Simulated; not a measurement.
# LaCoSi: parallel and opposed starts

Does LaCoSi prefer parallel or opposed moments?

Main program and level: unnamed code; PBE; plane-wave spin-polarised DFT, collinear, default PAW files, self-consistent single point.

Most raw output is cut from this account.

In doubt: warnings of the run leave room for a lower electronic state (step 3), so energies may not be the lowest and differences between runs may mislead.

### 1. The structure

Symmetry: P4/nmm, No. 129, tetragonal system. The conventional cell has a = 4.061 Å, b = 4.061 Å, c = 7.304 Å, α = 90.00°, β = 90.00°, γ = 90.00°. Nearest to La lie 4 Co at 3.01 Å and 5 Si at 3.08 to 3.35 Å. Nearest to Co lie 4 Si at 2.32 Å and 4 Co at 2.87 Å and 4 La at 3.01 Å. Si has 4 Co at 2.32 Å and 5 La at 3.08 to 3.35 Å nearest. Farther neighbours are not listed.

Coordinates:

```cif
data_structure
_symmetry_space_group_name_H-M 'P 1'
_symmetry_Int_Tables_number 1
_cell_length_a 4.0611
_cell_length_b 4.0611
_cell_length_c 7.3043
_cell_angle_alpha 90.000
_cell_angle_beta 90.000
_cell_angle_gamma 90.000
_cell_volume 120.47
loop_
_atom_site_label
_atom_site_type_symbol
_atom_site_fract_x
_atom_site_fract_y
_atom_site_fract_z
_atom_site_occupancy
La1 La 0.00000 0.50000 0.30482 1
La2 La 0.50000 0.00000 0.69518 1
Co3 Co 0.00000 0.00000 0.00000 1
Co4 Co 0.50000 0.50000 0.00000 1
Si5 Si 0.00000 0.50000 0.84600 1
Si6 Si 0.50000 0.00000 0.15400 1
```

### 2. Order 1, typed as ferro ++

A self-consistent run from these starting moments shows which magnetic state they lead to.

All moments start parallel, the simplest order.

File input.yaml:

```yaml
crystal:
  lattice:
    - [4.06113066, 0.0, 0.0]
    - [0.0, 4.06113066, 0.0]
    - [0.0, 0.0, 7.30427839]
  atoms:
    - { symbol: La, position: [0.0, 0.5, 0.30481981] }
    - { symbol: La, position: [0.5, 0.0, 0.69518019] }
    - { symbol: Co, position: [0.0, 0.0, 0.0], spin: 2.0 }
    - { symbol: Co, position: [0.5, 0.5, 0.0], spin: 2.0 }
    - { symbol: Si, position: [0.0, 0.5, 0.84599804] }
    - { symbol: Si, position: [0.5, 0.0, 0.15400196] }
magnetization:
  spin_polarized: true
kpoints:
  mp_grid: { grid: [10, 10, 6] }
hamiltonian:
  xc: pbe
scf:
  occupations: { method: fermi_dirac, width: 0.05 }
  lower_state_search: "off"
checkpoint:
  write: ground.run
  compress: false
  write_wavefunctions: false
  write_every: 100000
output:
  write_density: true
  write_potential: true
  elf: true
  volumetric_format: npy
```

The run is started by

```console
$ dft run input.yaml --threads 4 --pin off --max-ram 8192MiB --backend cpu --events-out ev --progress --plain --runs-dir out
```

Run time: 16 s. Hardware: 4 threads of Intel Xeon Platinum 8559C (Emerald Rapids), shared host; peak memory 0.91 GiB; 58 s of CPU time.

Site moment by atom:

```
atom  site moment (μB)
 La1            -0.023
 La2            -0.023
 Co3             0.446
 Co4             0.446
 Si5            -0.008
 Si6            -0.008
```

The run ends ferromagnetic, with moments up to 0.446 μB.

Spin density in the ac plane at fractional y = 0.000, with atoms of La and Co and Si within 0.2 Å of it.

Ten even steps from '_' (0.0 e/Å³) to '@' (1.5 e/Å³), each cell a mean:
```
==..______________________::
____________________________
____________________________
____________________________
____________________________
____________________________
____________________________
____________________________
____________________________
____________________________
____________________________
____________________________
____________________________
____________________________
____________________________
____________________________
____________________________
____________________________
____________________________
____________________________
____________________________
____________________________
::..______________________..
@@==____________________..**
```
Columns run along a (4.1 Å), rows up along c (7.3 Å). Atoms in or near the plane, at fractional coordinates: La at (0.50, 0.70), Co at (0.00, 0.00), Si at (0.50, 0.15).

Valence density in the ac plane at fractional y = 0.000, with atoms of La and Co and Si within 0.2 Å of it. It is the smooth field of the valence electrons, not physical close to the nuclei.

Ten steps, logarithmic in the rise over the least value, from '0' (0 e/Å³) to '9' (46 e/Å³), each cell a mean:
```
87310000001257
54210000000135
21100000000011
00000111110000
00001222221000
00012333321100
00012332332100
00012332332100
00012333331000
00001222221000
00000111110000
00000000000000
00000000000000
00000000000000
00000000000000
00000000000000
00000000000000
00000111110000
00001100111000
00011100011100
11111100011111
43111100111123
86311111111247
98421001011268
```
Columns run along a (4.1 Å), rows up along c (7.3 Å). Atoms in or near the plane, at fractional coordinates: La at (0.50, 0.70), Co at (0.00, 0.00), Si at (0.50, 0.15).

ELF in the ac plane at fractional y = 0.000, with atoms of La and Co and Si within 0.2 Å of it. It is the smooth field of the valence electrons, not physical close to the nuclei.

Ten even steps from '0' (0.05) to '9' (0.97), each cell a mean:
```
97212333331148
43111111111124
11111011001111
22212355431122
33225788874123
32147854686312
11158610377411
00168710378400
00158854687400
00036888885200
10013567652000
11000112110001
11110000000111
01123333332211
00135677764210
01246788875311
12357888886421
33467777777543
34567644467654
33566434257643
11356423256521
22236522355312
86225654563237
98313555542159
```
Columns run along a (4.1 Å), rows up along c (7.3 Å). Atoms in or near the plane, at fractional coordinates: La at (0.50, 0.70), Co at (0.00, 0.00), Si at (0.50, 0.15).

### 3. Run 2 (antiferro +−)

Opposed moments come next; the k mesh has the same density, so that energies compare.

input.yaml, the sections that differ from step 2:

```yaml
crystal:
  lattice:
    - [4.06113066, 0.0, 0.0]
    - [0.0, 4.06113066, 0.0]
    - [0.0, 0.0, 7.30427839]
  atoms:
    - { symbol: La, position: [0.0, 0.5, 0.30481981] }
    - { symbol: La, position: [0.5, 0.0, 0.69518019] }
    - { symbol: Co, position: [0.0, 0.0, 0.0], spin: 2.0 }
    - { symbol: Co, position: [0.5, 0.5, 0.0], spin: -2.0 }
    - { symbol: Si, position: [0.0, 0.5, 0.84599804] }
    - { symbol: Si, position: [0.5, 0.0, 0.15400196] }
# magnetization, kpoints, hamiltonian, scf, checkpoint: as in step 2
# output: removed
```

Elapsed: 33 s, on 4 threads; peak memory 0.89 GiB; 2 min of CPU time.

The site moment vanishes on all atoms.

The run ends non-magnetic by the rule used here (no moment over 0.15 μB; the largest is 0.000), 7.83 meV an atom above the first run in free energy.

### 4. Order 3, typed as antiferro q=(0,1/2,0) +−+−

Wavevectors q are in fractions of the reciprocal vectors of the first cell as typed.

The cell is doubled to 12 atoms to hold this order.

input.yaml, the sections that differ from step 3:

```yaml
crystal:
  lattice:
    - [4.06113066, 0.0, 0.0]
    - [0.0, 8.12226132, 0.0]
    - [0.0, 0.0, 7.30427839]
  atoms:
    - { symbol: La, position: [0.0, 0.25, 0.30481981] }
    - { symbol: La, position: [0.0, 0.75, 0.30481981] }
    - { symbol: La, position: [0.5, 0.0, 0.69518019] }
    - { symbol: La, position: [0.5, 0.5, 0.69518019] }
    - { symbol: Co, position: [0.0, 0.0, 0.0], spin: 2.0 }
    - { symbol: Co, position: [0.0, 0.5, 0.0], spin: -2.0 }
    - { symbol: Co, position: [0.5, 0.25, 0.0], spin: 2.0 }
    - { symbol: Co, position: [0.5, 0.75, 0.0], spin: -2.0 }
    - { symbol: Si, position: [0.0, 0.25, 0.84599804] }
    - { symbol: Si, position: [0.0, 0.75, 0.84599804] }
    - { symbol: Si, position: [0.5, 0.0, 0.15400196] }
    - { symbol: Si, position: [0.5, 0.5, 0.15400196] }
kpoints:
  mp_grid: { grid: [10, 5, 6] }
# magnetization, hamiltonian, scf, checkpoint: as in step 3
```

Wall time 46 s (4 threads); peak memory 2.4 GiB; 3 min of CPU time.

Site moment by atom:

```
atom  site moment (μB)
 La1            0.0000
 La2            0.0000
 La3            0.0000
 La4            0.0000
 Co5           -0.0001
 Co6            0.0001
 Co7           -0.0001
 Co8            0.0001
 Si9            0.0000
Si10            0.0000
Si11            0.0000
Si12            0.0000
```

The run ends non-magnetic by the rule used here (no moment over 0.15 μB; the largest is 0.000), 7.83 meV an atom above the first run in free energy.

### 5. Run 4 (antiferro q=(1/2,1/2,0) +−+−)

The density is converged from the given moments; the state reached depends on that start.

The cell is doubled to 12 atoms to hold this order.

This run holds the same structure in another cell (a 4.061 → 8.122 Å, b 8.122 → 5.743 Å, γ 90.0 → 45.0°).

input.yaml, the sections that differ from step 4:

```yaml
crystal:
  lattice:
    - [8.12226132, 0.0, 0.0]
    - [4.06113066, 4.06113066, 0.0]
    - [0.0, 0.0, 7.30427839]
  atoms:
    - { symbol: La, position: [0.75, 0.5, 0.30481981] }
    - { symbol: La, position: [0.25, 0.5, 0.30481981] }
    - { symbol: La, position: [0.25, 0.0, 0.69518019] }
    - { symbol: La, position: [0.75, 0.0, 0.69518019] }
    - { symbol: Co, position: [0.0, 0.0, 0.0], spin: 2.0 }
    - { symbol: Co, position: [0.5, 0.0, 0.0], spin: -2.0 }
    - { symbol: Co, position: [0.0, 0.5, 0.0], spin: 2.0 }
    - { symbol: Co, position: [0.5, 0.5, 0.0], spin: -2.0 }
    - { symbol: Si, position: [0.75, 0.5, 0.84599804] }
    - { symbol: Si, position: [0.25, 0.5, 0.84599804] }
    - { symbol: Si, position: [0.25, 0.0, 0.15400196] }
    - { symbol: Si, position: [0.75, 0.0, 0.15400196] }
kpoints:
  mp_grid: { grid: [5, 10, 6] }
# magnetization, hamiltonian, scf, checkpoint: as in step 4
```

It took 30 s on 4 threads; peak memory 2 GiB.

The run ends antiferromagnetic, with moments up to 0.349 μB, 5.04 meV an atom above the first run in free energy.

### 6. Ranking

Lowest of the starts tried; no proof of the ground state; «order kept» is no where a typed moment turned over or fell under 0.15 μB. Ranking, by row:

```
                 typed order        final state  order kept  energy over the lowest (meV an atom)  energy (meV a magnetic atom)  largest moment (μB)  net moment (μB a cell)  atoms
                    ferro ++      ferromagnetic         yes                                     0                             0                0.446                   0.712      6
antiferro q=(1/2,1/2,0) +-+-  antiferromagnetic         yes                                  5.04                         15.12                0.349                       0     12
  antiferro q=(0,1/2,0) +-+-       non-magnetic          no                                  7.83                         23.49                    0                       0     12
                antiferro +-       non-magnetic          no                                  7.83                         23.49                    0                       0      6
```

### 7. What came out

```yaml
lowest_state_found: ferromagnetic (typed ferro ++)
largest_site_moment_in_that_state: 0.446 μB
net_moment_a_cell_in_that_state: 0.71 μB
next_state: antiferromagnetic, 15.1 meV a magnetic atom higher
```

What this shows: Of the runs that finished, the ferromagnetic state from the start «ferro ++» lies lowest, with moments up to 0.446 μB, 15 meV a magnetic atom below the next, an antiferromagnetic state. 2 of 4 starts lost or turned typed moments, so their energies belong to the state reached, not the one typed.

**Limits.** Only free energies at a smearing of 0.05 eV are compared; with states at the Fermi level the differences shift at zero width. Only 3 distinct collinear end states were compared; further patterns, canted and longer-period orders are not in the ranking. The cell is a computed entry of a database, at its computed volume; whether it is the phase that this substance takes at low temperature was not checked, so the results belong to this structure alone. The program's own search for lower states was off in the run that this rests on.

[Logs and program files are shortened in this print: banners, set-up blocks, solver, clock and traceback lines can be left out without a mark of their own.]

[Logs are printed without paths, hosts, clocks, repeated set-up lines and the standing remarks that a program may print on its own settings, such as how far it seeks lower states.]

[Hosts, paths, dates, database ids (printed as entryN), source tags and the programs' standing remarks are cut or masked in the printed files.]

[Where a cell is said to come from a database of computed structures, the database is the Materials Project.]
